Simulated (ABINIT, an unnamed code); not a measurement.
# Ca2Sn (Fm-3m): one start, several treatments of the self-energy, part 2 of 2

Aim: compare treatments of exchange, screening and correlation for the gap of Ca2Sn (Fm-3m).

ABINIT 10.8.3.22 (patched build); PBEsol and many-body steps on it, plane waves. Known limits of the many-body steps: not at the basis limit; exchange with frozen shells missing; mesh may overstate the screening; no spin-orbit coupling; coarse k mesh.

So far. Step 5 (G0W0, Hybertsen-Louie plasmon pole): Against G0W0 in ABINIT (2×2×2 mesh, 88 bands, screening to 114.3 eV, Godby-Needs plasmon pole), the gap moves by −0.093 eV. Step 6 (G0W0, von der Linden-Horsch plasmon pole): Against G0W0 in ABINIT (2×2×2 mesh, 88 bands, screening to 114.3 eV, Godby-Needs plasmon pole), the gap moves by +0.003 eV.

## (7) One-shot COHSEX

This step: one-shot COHSEX on PBEsol, plane waves, norm-conserving pseudopotentials.

Input file run.abi:

```
acell 3*1.0 Angstrom
rprim 
  0.000000000000 3.780530860000 3.780530860000
  3.780530860000 0.000000000000 3.780530860000
  3.780530860000 3.780530860000 0.000000000000
ntypat 2
znucl 20 50
natom 3
typat 1 1 2
xred 
  0.750000000000 0.750000000000 0.750000000000
  0.250000000000 0.250000000000 0.250000000000
  0.000000000000 0.000000000000 0.000000000000
pp_dirpath "pseudos"
pseudos "Ca.upf, Sn.upf"
ecut 32
ngkpt 2 2 2
nshiftk 1
shiftk 0 0 0
kptopt 1
chksymbreak 0
istwfk *1
occopt 1
irdwfk 1
optdriver 4
nband 88
gwcalctyp 7
ecutsigx 32
symsigma 1
nkptgw 3
kptgw 
  0.5000000000 0.0000000000 0.0000000000
  0.5000000000 0.5000000000 0.0000000000
  0.0000000000 0.0000000000 0.0000000000
bdgw 
  16 19
  16 19
  15 20
ecuteps 4.2
irdscr 1
indata_prefix "in"
outdata_prefix "out"
tmpdata_prefix "tmp"
```

On the command line:

```
abinit run.abi > log
```

Numbers of over 12 decimals in the logs are rounded to 6 here.

Output:

```text
.Version 10.8.3.22 of ABINIT. v10.8.2 released Aug 2026.

 Symmetries : space group Fm -3 m (#225); Bravais cF (face-center cubic)
[... echo of the input left out ...]
== DATASET  1 ==================================================================
-   mpi_nproc: 1, omp_nthreads: -1 (-1 if OMP is not activated)

--- !DatasetInfo
iteration_state: {dtset: 1, }
dimensions: {natom: 3, nkpt: 3, mband: 88, nsppol: 1, nspinor: 1, nspden: 1, mpw: 6346, }
cutoff_energies: {ecut:  32.0, pawecutdg:  -1.0, }
[...]
Minimum direct gap =   1.8491 [eV], located at k-point      :   0.5000  0.5000  0.0000
   Fundamental gap    =   1.6218 [eV], Top of valence bands at :   0.5000  0.0000  0.0000
                                       Bottom of conduction at :   0.5000  0.5000  0.0000

== END DATASET(S) ==============================================================
================================================================================

 -outvars: echo values of variables after computation  --------
           etotal      0.0000000000E+00
            nband          88
             nkpt           3
          spgroup         225
 [... the other variables as echoed above ...]

 Calculation completed.
```

Numbers from this step:

```
quasiparticle gap on the points computed              : 1.622 eV
starting gap on the mesh                              : 0.6313 eV
k of the valence top                                  : 0.5, 0, 0
k of the conduction bottom                            : 0.5, 0.5, 0
least direct quasiparticle gap on the computed points : 1.849 eV
```

Against G0W0 in ABINIT (2×2×2 mesh, 88 bands, screening to 114.3 eV, Godby-Needs plasmon pole), the gap moves by +0.477 eV.

## (8) One-shot Hartree-Fock

This step: one-shot Hartree-Fock on PBEsol, plane waves, norm-conserving pseudopotentials.

Edit run.abi of step 7 so:

```diff
@@ -25,4 +25,4 @@
 optdriver 4
-nband 88
-gwcalctyp 7
+nband 21
+gwcalctyp 5
 ecutsigx 32
@@ -38,4 +38,4 @@
   15 20
-ecuteps 4.2
-irdscr 1
+ixc_sigma 40
+fftgw 31
 indata_prefix "in"
```

On the command line:

```
abinit run.abi > log
```

Output:

```text
.Version 10.8.3.22 of ABINIT. v10.8.2 released Aug 2026.

 Symmetries : space group Fm -3 m (#225); Bravais cF (face-center cubic)
[... echo of the input left out ...]
== DATASET  1 ==================================================================
-   mpi_nproc: 1, omp_nthreads: -1 (-1 if OMP is not activated)

--- !DatasetInfo
iteration_state: {dtset: 1, }
dimensions: {natom: 3, nkpt: 3, mband: 21, nsppol: 1, nspinor: 1, nspden: 1, mpw: 6346, }
cutoff_energies: {ecut:  32.0, pawecutdg:  -1.0, }
[...]
Minimum direct gap =   6.4165 [eV], located at k-point      :   0.5000  0.5000  0.0000
   Fundamental gap    =   5.9137 [eV], Top of valence bands at :   0.0000  0.0000  0.0000
                                       Bottom of conduction at :   0.5000  0.5000  0.0000

== END DATASET(S) ==============================================================
================================================================================

 -outvars: echo values of variables after computation  --------
           etotal      0.0000000000E+00
            nband          21
             nkpt           3
          spgroup         225
 [... the other variables as echoed above ...]

 Calculation completed.
```

This step gave:

- quasiparticle gap on the points computed: 5.914 eV
- starting gap on the mesh: 0.6313 eV
- k of the valence top: 0, 0, 0
- k of the conduction bottom: 0.5, 0.5, 0
- least direct quasiparticle gap on the computed points: 6.416 eV

Against G0W0 in ABINIT (2×2×2 mesh, 88 bands, screening to 114.3 eV, Godby-Needs plasmon pole), the gap moves by +4.769 eV.

## (9) The runs together

| run | mesh | bands | screening cutoff (eV) | DFT gap (eV) | gap on the mesh (eV) | direct (eV) | ε∞ used |
| --- | --- | --- | --- | --- | --- | --- | --- |
| G0W0, Godby-Needs plasmon pole | 2×2×2 | 88 | 114.3 | 0.631 | 1.145 | 1.425 | 46.34 |
| G0W0, Hybertsen-Louie plasmon pole | 2×2×2 | 88 | 114.3 | 0.631 | 1.052 | 1.352 | 46.34 |
| G0W0, von der Linden-Horsch plasmon pole | 2×2×2 | 88 | 114.3 | 0.631 | 1.148 | 1.454 | 46.34 |
| one-shot COHSEX | 2×2×2 | 88 | 114.3 | 0.631 | 1.622 | 1.849 | 46.34 |
| one-shot Hartree-Fock | 2×2×2 | - | - | 0.631 | 5.914 | 6.416 | - |

## (10) Outcome

```json
{
  "G0W0, Godby-Needs plasmon pole": "1.145 eV",
  "G0W0, Hybertsen-Louie plasmon pole": "1.052 eV",
  "G0W0, von der Linden-Horsch plasmon pole": "1.148 eV",
  "one-shot COHSEX": "1.622 eV",
  "one-shot Hartree-Fock": "5.914 eV",
  "known limits": "not at the basis limit; exchange with frozen shells missing; mesh may overstate the screening; no spin-orbit coupling; coarse k mesh"
}
```

What this shows: G0W0, Hybertsen-Louie plasmon pole: −0.093 eV against G0W0, Godby-Needs plasmon pole. G0W0, von der Linden-Horsch plasmon pole: +0.003 eV against G0W0, Godby-Needs plasmon pole. One-shot COHSEX: +0.477 eV against G0W0, Godby-Needs plasmon pole. One-shot Hartree-Fock: +4.769 eV against G0W0, Godby-Needs plasmon pole. Bare exchange alone opens the gap to 5.91 eV; against G0W0, correlation takes back 4.77 eV. Static COHSEX lies above G0W0: it lacks the factor Z and overstates the Coulomb hole of the filled states. Bands and cutoff are finite, so the gap is not at the basis limit. The miss can reach some tenths of an eV and take either sign; the mesh is an error of its own. The 2×2×2 mesh is coarse for this cell, which bears on the long-range parts of exchange and screening. The norm-conserving file of at least one element keeps a d shell over frozen s and p shells of the same row. Exchange with those shells is missing from the self-energy, an error of 0.3 to 0.9 eV in cases checked, whose sign depends on which edge lies on those atoms. For the PBEsol start: The RPA ε∞ on this mesh reaches over 25; with a narrow direct gap a coarse mesh can overstate it, and the correction is then too small. The many-body steps are scalar-relativistic: spin-orbit coupling is not in them.

[Paths, hosts, dates, memory and timing lines, banners, echoed tables and standing remarks are left out of the program output.]

[Logs are printed without paths, hosts, clocks, repeated set-up lines and the standing remarks that a program may print on its own settings, such as how far it seeks lower states.]

[Runs of the session that timed out or met a known fault of the program may be left out.]

[Hosts, paths, dates, database ids (printed as entryN), source tags and the programs' standing remarks are cut or masked in the printed files.]

[G0W0 gaps are taken among the corrected bands and points alone; a level outside them can change the order at an edge.]

[Where the unnamed code stands beside ABINIT at settings called matched, ABINIT's density can come from a denser mesh and the files from another edition; pairs whose starting gaps differed by over 0.03 eV were left out, so agreement reads better than it is.]
